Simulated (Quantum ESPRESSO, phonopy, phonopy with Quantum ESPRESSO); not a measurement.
Computed results, one entry a study.

```
NaI (Fm-3m): a volume series of phonon spectra
1.0
     0.00000    3.13579    3.13579
     3.13579    0.00000    3.13579
     3.13579    3.13579    0.00000
Na I
1 1
Direct
  0.00000 0.00000 0.00000
  0.50000 0.50000 0.50000
# method: DFT LDA, scalar-relativistic, plane waves, GBRV ultrasoft pseudopotentials
# program: Quantum ESPRESSO 7.5, phonopy with Quantum ESPRESSO 4.10.0 / 7.5 and phonopy 4.10.0
# settings of one run: cutoff 45 Ry, 6×6×6 k-mesh, fixed occupations, 2×2×2 supercell, supercell k mesh 3×3×3, displacement 0.02 Å
# notes: The supercell is 7.4 Å across at its narrowest and was not tested against a larger one: only its own wavevectors are exact, and acoustic branches between them, with the entropy at low temperature, can be off.
# volume expansion coefficient at 300 K: 140.3 1e-6/K
# isothermal bulk modulus at 300 K: 16.3 GPa
# C_P at 300 K: 26.36 J/mol-atom/K
# Grüneisen parameter at 300 K: 1.805
# mean mode Grüneisen parameter at 300 K: 1.67
```

Wall times in the study that this comes from, which may hold more runs than are used here (LDA, NaI, cutoff 45 Ry), on shared hosts:

| program | run | atoms | k-mesh | supercell | hardware | runs | wall time |
| --- | --- | --- | --- | --- | --- | --- | --- |
| Quantum ESPRESSO's pw.x | SCF | 2 | 6×6×6 | – | 8 MPI ranks of Intel Xeon at 2.50GHz (Skylake/Cascade Lake) | 1 | 10 s |
| Quantum ESPRESSO's pw.x | cell relaxation | 2 | 4×4×4 | – | 8 MPI ranks of Intel Xeon at 2.50GHz (Skylake/Cascade Lake) | 1 | 35 s |
| Quantum ESPRESSO's pw.x | SCF | 2 | 4×4×4 | – | 8 MPI ranks of Intel Xeon at 2.50GHz (Skylake/Cascade Lake) | 6 | 6.1 to 9.5 s each |
| Quantum ESPRESSO's ph.x | phonons by linear response | 2 | 4×4×4 | – | 8 MPI ranks of Intel Xeon at 2.50GHz (Skylake/Cascade Lake) | 6 | 82 s to 1.8 min each |
| Quantum ESPRESSO's pw.x | SCF | 16 in the unit cell | 3×3×3 | 2×2×2 | 4 MPI ranks of Intel Xeon at 2.50GHz (Skylake/Cascade Lake) | 7 | 4.5 to 6.3 min each |

Each time is that of one step. Some steps read the files of earlier runs, which need not all be listed here.

[Logs are printed without paths, hosts, clocks, repeated set-up lines and the standing remarks that a program may print on its own settings, such as how far it seeks lower states.]

[Hosts, paths, dates, database ids (printed as entryN), source tags and the programs' standing remarks are cut or masked in the printed files.]

[A step with changed settings may run another functional than the one named; its input shows which.]
